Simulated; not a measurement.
**Collinear magnetic orders of GdBr**

Does GdBr prefer parallel or opposed moments?

Main program and level: unnamed code; PBEsol with U = 6 eV on Gd f; plane-wave spin-polarised DFT, collinear, default PAW files, self-consistent single point.

This is a report of a sequence of runs, with most program output left out.

## (1) Starting point

The structure is trigonal, space group P-3m1 (No. 164). Conventional cell: a = 3.864 Å, b = 3.864 Å, c = 10.073 Å, α = 90.00°, β = 90.00°, γ = 120.00°. Gd has 3 Br at 2.95 Å nearest. Nearest to Br lie 3 Gd at 2.95 Å. Farther neighbours and most contacts between anions are not listed.

Coordinates:

```cif
data_structure
_symmetry_space_group_name_H-M 'P 1'
_symmetry_Int_Tables_number 1
_cell_length_a 3.8642
_cell_length_b 3.8642
_cell_length_c 10.0733
_cell_angle_alpha 90.000
_cell_angle_beta 90.000
_cell_angle_gamma 120.000
_cell_volume 130.26
loop_
_atom_site_label
_atom_site_type_symbol
_atom_site_fract_x
_atom_site_fract_y
_atom_site_fract_z
_atom_site_occupancy
Gd1 Gd 0.66667 0.33333 0.85941 1
Gd2 Gd 0.33333 0.66667 0.14059 1
Br3 Br 0.66667 0.33333 0.33187 1
Br4 Br 0.33333 0.66667 0.66813 1
```

## (2) Run 1 (ferro ++)

The first start has every moment pointing the same way.

Contents of input.yaml:

```yaml
crystal:
  lattice:
    - [3.8642057013, 0.0, 0.0]
    - [-1.9321028506, 3.3465003027, 0.0]
    - [0.0, 0.0, 10.07333812]
  atoms:
    - { symbol: Gd, position: [0.66666667, 0.33333333, 0.85941043], spin: 7.0 }
    - { symbol: Gd, position: [0.33333333, 0.66666667, 0.14058957], spin: 7.0 }
    - { symbol: Br, position: [0.66666667, 0.33333333, 0.33186512] }
    - { symbol: Br, position: [0.33333333, 0.66666667, 0.66813488] }
magnetization:
  spin_polarized: true
kpoints:
  mp_grid: { grid: [8, 8, 4] }
hamiltonian:
  xc: pbesol
  hubbard:
    sites: [{ species: Gd, l: f, u_eff: 6.0 }]
    projectors: ortho-atomic
scf:
  occupations: { method: fermi_dirac, width: 0.05 }
  lower_state_search: "off"
checkpoint:
  write: ground.run
  compress: false
  write_wavefunctions: false
  write_every: 100000
```

Run with:

```
$ dft run input.yaml --threads 4 --pin off --max-ram 8192MiB --backend cpu --events-out ev --progress --plain --runs-dir out
```

It took 14 s on 4 threads of Arm Neoverse V1, shared host; peak memory 0.66 GiB; 51 s of CPU time.

Site moment by atom:

| atom | site moment (μB) |
| --- | --- |
| Gd1 | 7.34 |
| Gd2 | 7.34 |
| Br3 | -0.01 |
| Br4 | -0.01 |

The run ends ferromagnetic, with moments up to 7.34 μB.

## (3) Run 2 (antiferro +−)

Opposed moments come next; the k mesh has the same density, so that energies compare.

input.yaml, the sections that differ from step 2:

```yaml
crystal:
  lattice:
    - [3.8642057013, 0.0, 0.0]
    - [-1.9321028506, 3.3465003027, 0.0]
    - [0.0, 0.0, 10.07333812]
  atoms:
    - { symbol: Gd, position: [0.66666667, 0.33333333, 0.85941043], spin: 7.0 }
    - { symbol: Gd, position: [0.33333333, 0.66666667, 0.14058957], spin: -7.0 }
    - { symbol: Br, position: [0.66666667, 0.33333333, 0.33186512] }
    - { symbol: Br, position: [0.33333333, 0.66666667, 0.66813488] }
output:
  write_density: true
  write_potential: true
  elf: true
  volumetric_format: npy
# magnetization, kpoints, hamiltonian, scf, checkpoint: as in step 2
```

Elapsed: 23 s, on 4 threads; peak memory 0.64 GiB.

Site moment by atom:

| atom | site moment (μB) |
| --- | --- |
| Gd1 | 7.28 |
| Gd2 | -7.28 |
| Br3 | 0.01 |
| Br4 | -0.01 |

The run ends antiferromagnetic, with moments up to 7.28 μB, 38.9 meV an atom above the first run in free energy.

Spin density in the ac plane at fractional y = 0.333, with atoms of Gd and Br within 0.2 Å of it.

Values in e/Å³, 24 rows by 14 columns, each cell a mean:
```
 0  0  0  0  0  0  0  0  0  0  0  0  0  0
 0  0  0  0  0  0  0  0  1  2  1  0  0  0
 0  0  0  0  0  0  0  2  6  9  8  3  0  0
 0  0  0  0  0  0  0  2  7 12  9  4  1  0
 0  0  0  0  0  0  0  1  2  3  2  1  0  0
 0  0  0  0  0  0  0  0  0  0  0  0  0  0
 0  0  0  0  0  0  0  0  0  0  0  0  0  0
 0  0  0  0  0  0  0  0  0  0  0  0  0  0
 0  0  0  0  0  0  0  0  0  0  0  0  0  0
 0  0  0  0  0  0  0  0  0  0  0  0  0  0
 0  0  0  0  0  0  0  0  0  0  0  0  0  0
 0  0  0  0  0  0  0  0  0  0  0  0  0  0
 0  0  0  0  0  0  0  0  0  0  0  0  0  0
 0  0  0  0  0  0  0  0  0  0  0  0  0  0
 0  0  0  0  0  0  0  0  0  0  0  0  0  0
 0  0  0  0  0  0  0  0  0  0  0  0  0  0
 0  0  0  0  0  0  0  0  0  0  0  0  0  0
 0  0  0  0  0  0  0  0  0  0  0  0  0  0
 0  0  0  0  0  0  0  0  0  0  0  0  0  0
 0  0  0  0  0  0  0  0  0  0  0  0  0  0
 0  0  0  0  0  0  0  0  0  0  0  0  0  0
 0  0  0  0  0  0  0  0  0  0  0  0  0  0
 0  0  0  0  0  0  0  0  0  0  0  0  0  0
 0  0  0  0  0  0  0  0  0  0  0  0  0  0
```
Columns run along a (3.9 Å), rows up along c (10.1 Å). Atoms in or near the plane, at fractional coordinates: Gd at (0.67, 0.86), Br at (0.67, 0.33).

Valence density in the ac plane at fractional y = 0.333, with atoms of Gd and Br within 0.2 Å of it. It is the smooth field of the valence electrons, not physical close to the nuclei.

Values in e/Å³, 24 rows by 14 columns, each cell a mean:
```
 0  0  0  0  0  0  0  0  0  1  0  0  0  0
 0  0  0  0  0  0  0  1  3  4  3  2  1  0
 0  0  0  0  0  0  1  4  8 10  9  5  2  1
 0  0  0  0  0  0  1  5  9 12 10  6  2  1
 0  0  0  0  0  0  1  2  4  5  5  3  1  0
 0  0  0  0  0  0  0  0  1  1  1  1  0  0
 0  0  0  0  0  0  0  0  0  0  0  0  0  0
 0  0  0  0  0  0  0  0  0  0  0  0  0  0
 0  0  0  0  0  0  0  0  0  0  0  0  0  0
 0  0  0  0  0  0  0  0  0  0  0  0  0  0
 0  0  0  0  0  0  0  0  0  0  0  0  0  0
 0  0  0  0  0  0  0  0  0  0  0  0  0  0
 0  0  0  0  0  0  0  0  0  0  0  0  0  0
 0  0  0  0  0  0  0  0  1  1  1  0  0  0
 0  0  0  0  0  0  0  1  1  1  1  1  1  0
 0  0  0  0  0  0  1  1  1  0  1  1  1  1
 0  0  0  0  0  0  1  1  1  1  1  1  1  0
 0  0  0  0  0  0  0  1  1  1  1  1  1  0
 0  0  0  0  0  0  0  0  0  0  0  0  0  0
 0  0  0  0  0  0  0  0  0  0  0  0  0  0
 0  0  0  0  0  0  0  0  0  0  0  0  0  0
 0  0  0  0  0  0  0  0  0  0  0  0  0  0
 0  0  0  0  0  0  0  0  0  0  0  0  0  0
 0  0  0  0  0  0  0  0  0  0  0  0  0  0
```
Columns run along a (3.9 Å), rows up along c (10.1 Å). Atoms in or near the plane, at fractional coordinates: Gd at (0.67, 0.86), Br at (0.67, 0.33).

ELF in the ac plane at fractional y = 0.333, with atoms of Gd and Br within 0.2 Å of it. It is the smooth field of the valence electrons, not physical close to the nuclei.

Values, 24 rows by 14 columns, each cell a mean:
```
0.29 0.45 0.54 0.50 0.35 0.18 0.13 0.19 0.29 0.35 0.32 0.23 0.14 0.15
0.17 0.33 0.48 0.41 0.22 0.16 0.32 0.63 0.76 0.80 0.78 0.69 0.44 0.21
0.15 0.19 0.29 0.23 0.15 0.28 0.60 0.82 0.76 0.57 0.67 0.81 0.71 0.41
0.12 0.12 0.17 0.14 0.11 0.29 0.64 0.82 0.70 0.42 0.57 0.81 0.74 0.43
0.10 0.15 0.22 0.19 0.12 0.16 0.41 0.72 0.80 0.80 0.81 0.76 0.54 0.24
0.26 0.42 0.50 0.47 0.33 0.17 0.14 0.29 0.45 0.53 0.49 0.35 0.18 0.13
0.59 0.70 0.73 0.71 0.63 0.44 0.23 0.09 0.08 0.09 0.08 0.08 0.15 0.33
0.72 0.78 0.80 0.79 0.73 0.60 0.39 0.15 0.06 0.04 0.04 0.09 0.27 0.52
0.69 0.76 0.79 0.77 0.71 0.57 0.37 0.14 0.05 0.03 0.03 0.08 0.26 0.50
0.55 0.65 0.69 0.67 0.59 0.42 0.23 0.07 0.03 0.01 0.02 0.04 0.14 0.32
0.23 0.35 0.42 0.39 0.28 0.14 0.06 0.02 0.01 0.01 0.01 0.01 0.03 0.09
0.03 0.05 0.07 0.06 0.04 0.02 0.03 0.08 0.13 0.17 0.15 0.10 0.04 0.02
0.06 0.02 0.01 0.01 0.04 0.14 0.31 0.52 0.63 0.68 0.66 0.57 0.39 0.21
0.30 0.08 0.02 0.04 0.21 0.52 0.72 0.84 0.87 0.88 0.88 0.85 0.77 0.62
0.53 0.19 0.04 0.10 0.40 0.73 0.85 0.86 0.72 0.56 0.64 0.82 0.87 0.79
0.62 0.26 0.07 0.14 0.50 0.79 0.87 0.66 0.18 0.02 0.07 0.48 0.85 0.84
0.58 0.24 0.08 0.15 0.46 0.77 0.86 0.73 0.31 0.09 0.18 0.59 0.86 0.82
0.34 0.13 0.06 0.09 0.25 0.56 0.76 0.84 0.80 0.72 0.76 0.83 0.80 0.67
0.11 0.09 0.11 0.10 0.11 0.21 0.40 0.61 0.68 0.71 0.70 0.64 0.49 0.28
0.12 0.21 0.28 0.25 0.17 0.10 0.13 0.24 0.33 0.37 0.35 0.28 0.16 0.10
0.17 0.28 0.35 0.33 0.23 0.13 0.12 0.20 0.28 0.32 0.31 0.23 0.14 0.11
0.15 0.19 0.23 0.22 0.17 0.16 0.22 0.38 0.51 0.57 0.55 0.44 0.27 0.17
0.17 0.14 0.14 0.14 0.16 0.23 0.35 0.50 0.57 0.59 0.58 0.53 0.41 0.28
0.31 0.30 0.29 0.30 0.31 0.30 0.28 0.24 0.22 0.22 0.22 0.24 0.27 0.30
```
Columns run along a (3.9 Å), rows up along c (10.1 Å). Atoms in or near the plane, at fractional coordinates: Gd at (0.67, 0.86), Br at (0.67, 0.33).

## (4) Run 3 (antiferro q=(0,1/2,0) +−−+)

Wavevectors q are in fractions of the reciprocal vectors of the first cell as typed.

This order needs a doubled cell of 8 atoms.

input.yaml, the sections that differ from step 3:

```yaml
crystal:
  lattice:
    - [3.8642057013, 0.0, 0.0]
    - [-3.8642057012, 6.6930006054, 0.0]
    - [0.0, 0.0, 10.07333812]
  atoms:
    - { symbol: Gd, position: [0.66666667, 0.166666665, 0.85941043], spin: 7.0 }
    - { symbol: Gd, position: [0.66666667, 0.666666665, 0.85941043], spin: -7.0 }
    - { symbol: Gd, position: [0.33333333, 0.333333335, 0.14058957], spin: -7.0 }
    - { symbol: Gd, position: [0.33333333, 0.833333335, 0.14058957], spin: 7.0 }
    - { symbol: Br, position: [0.66666667, 0.166666665, 0.33186512] }
    - { symbol: Br, position: [0.66666667, 0.666666665, 0.33186512] }
    - { symbol: Br, position: [0.33333333, 0.333333335, 0.66813488] }
    - { symbol: Br, position: [0.33333333, 0.833333335, 0.66813488] }
kpoints:
  mp_grid: { grid: [8, 4, 4] }
# magnetization, hamiltonian, scf, checkpoint: as in step 3
# output: removed
```

The job ended after 41 s (4 threads; peak memory 1.8 GiB).

Site moment by atom:

| atom | site moment (μB) |
| --- | --- |
| Gd1 | 7.15 |
| Gd2 | -7.15 |
| Gd3 | -7.15 |
| Gd4 | 7.15 |
| Br5 | 0.01 |
| Br6 | -0.01 |
| Br7 | -0.01 |
| Br8 | 0.01 |

The run ends antiferromagnetic, with moments up to 7.15 μB, 72.9 meV an atom above the first run in free energy.

## (5) Order 4, typed as antiferro q=(0,1/2,0) +−+−

The density is converged from the given moments; the state reached depends on that start.

The cell is doubled to 8 atoms to hold this order.

Edit input.yaml of step 4 so:

```diff
@@ -8,4 +8,4 @@
     - { symbol: Gd, position: [0.66666667, 0.666666665, 0.85941043], spin: -7.0 }
-    - { symbol: Gd, position: [0.33333333, 0.333333335, 0.14058957], spin: -7.0 }
-    - { symbol: Gd, position: [0.33333333, 0.833333335, 0.14058957], spin: 7.0 }
+    - { symbol: Gd, position: [0.33333333, 0.333333335, 0.14058957], spin: 7.0 }
+    - { symbol: Gd, position: [0.33333333, 0.833333335, 0.14058957], spin: -7.0 }
     - { symbol: Br, position: [0.66666667, 0.166666665, 0.33186512] }
```

Elapsed: 36 s, on 4 threads; peak memory 1.8 GiB.

The run ends antiferromagnetic, with moments up to 7.26 μB, 37.9 meV an atom above the first run in free energy.

## (6) The states side by side

Lowest of the starts tried; no proof of the ground state. Ranking, by row:

| typed order | final state | order kept | energy over the lowest (meV an atom) | energy (meV a magnetic atom) | largest moment (μB) | net moment (μB a cell) | atoms |
| --- | --- | --- | --- | --- | --- | --- | --- |
| ferro ++ | ferromagnetic | yes | 0 | 0 | 7.344 | 15.9 | 4 |
| antiferro q=(0,1/2,0) +-+- | antiferromagnetic | yes | 37.85 | 75.71 | 7.256 | 0 | 8 |
| antiferro +- | antiferromagnetic | yes | 38.9 | 77.8 | 7.277 | 0 | 4 |
| antiferro q=(0,1/2,0) +--+ | antiferromagnetic | yes | 72.94 | 145.9 | 7.149 | 0 | 8 |

## (7) Do the couplings give these energies?

Couplings from a run on the lowest state (constrained moments), the nearest shells, then any above a tenth of the largest J:

| pair | distance (Å) | mean J (meV) | range within the shell (meV) |
| --- | --- | --- | --- |
| Gd–Gd | 3.61 | 5.18 | 0 |
| Gd–Gd | 3.86 | 7.41 | 0 |
| Gd–Gd | 5.29 | -3.35 | 0 |
| Gd–Gd | 6.55 | -0.172 | 0 |
| Gd–Gd | 6.69 | -0.320 | 0 |
| Gd–Gd | 7.58 | 7.0e-4 | 0 |
| Gd–Gd | 7.73 | -1.09 | 0 |
| Gd–Gd | 8.51 | -3.9e-4 | 0 |

With E = −Σ J e·e over ordered pairs, summed pair by pair out to 11.51 Å, the orders cost (meV a magnetic atom):

| typed order | self-consistent | from the couplings |
| --- | --- | --- |
| ferro ++ | 0.0 | 0.0 |
| antiferro q=(0,1/2,0) +-+- | 75.7 | 48.4 |
| antiferro +- | 77.8 | 15.6 |
| antiferro q=(0,1/2,0) +--+ | 145.9 | 79.4 |

## (8) What came out

| Quantity | Value |
| --- | --- |
| lowest state found | ferromagnetic (typed ferro ++) |
| largest site moment in that state | 7.34 μB |
| net moment a cell in that state | 15.9 μB |
| next state | antiferromagnetic, 75.7 meV a magnetic atom higher |

What this shows: Of the runs that finished, the ferromagnetic state from the start «ferro ++» lies lowest, with moments up to 7.34 μB, 76 meV a magnetic atom below the next, an antiferromagnetic state. The moments on Gd change by no more than 3 % between the orders, so they keep their size. The couplings rank the orders otherwise than the self-consistent runs; why was not tested.

Caveats: Only free energies at a smearing of 0.05 eV are compared; with states at the Fermi level the differences shift at zero width. Only 4 distinct end states were reached, which is no proof of the ground state: further patterns and wavevectors are not in the ranking. The cell is a computed entry of a database, at its computed volume; whether it is the phase that this substance takes at low temperature was not checked, so the results belong to this structure alone. The program's own search for lower states was off in the run that this rests on. The 4f shell is half filled, so it carries no orbital moment to first order.

[Logs and program files are shortened in this print: banners, set-up blocks, solver, clock and traceback lines can be left out without a mark of their own.]

[Logs are printed without paths, hosts, clocks, repeated set-up lines and the standing remarks that a program may print on its own settings, such as how far it seeks lower states.]

[Hosts, paths, dates, database ids (printed as entryN), source tags and the programs' standing remarks are cut or masked in the printed files.]

[Where a cell is said to come from a database of computed structures, the database is the Materials Project.]
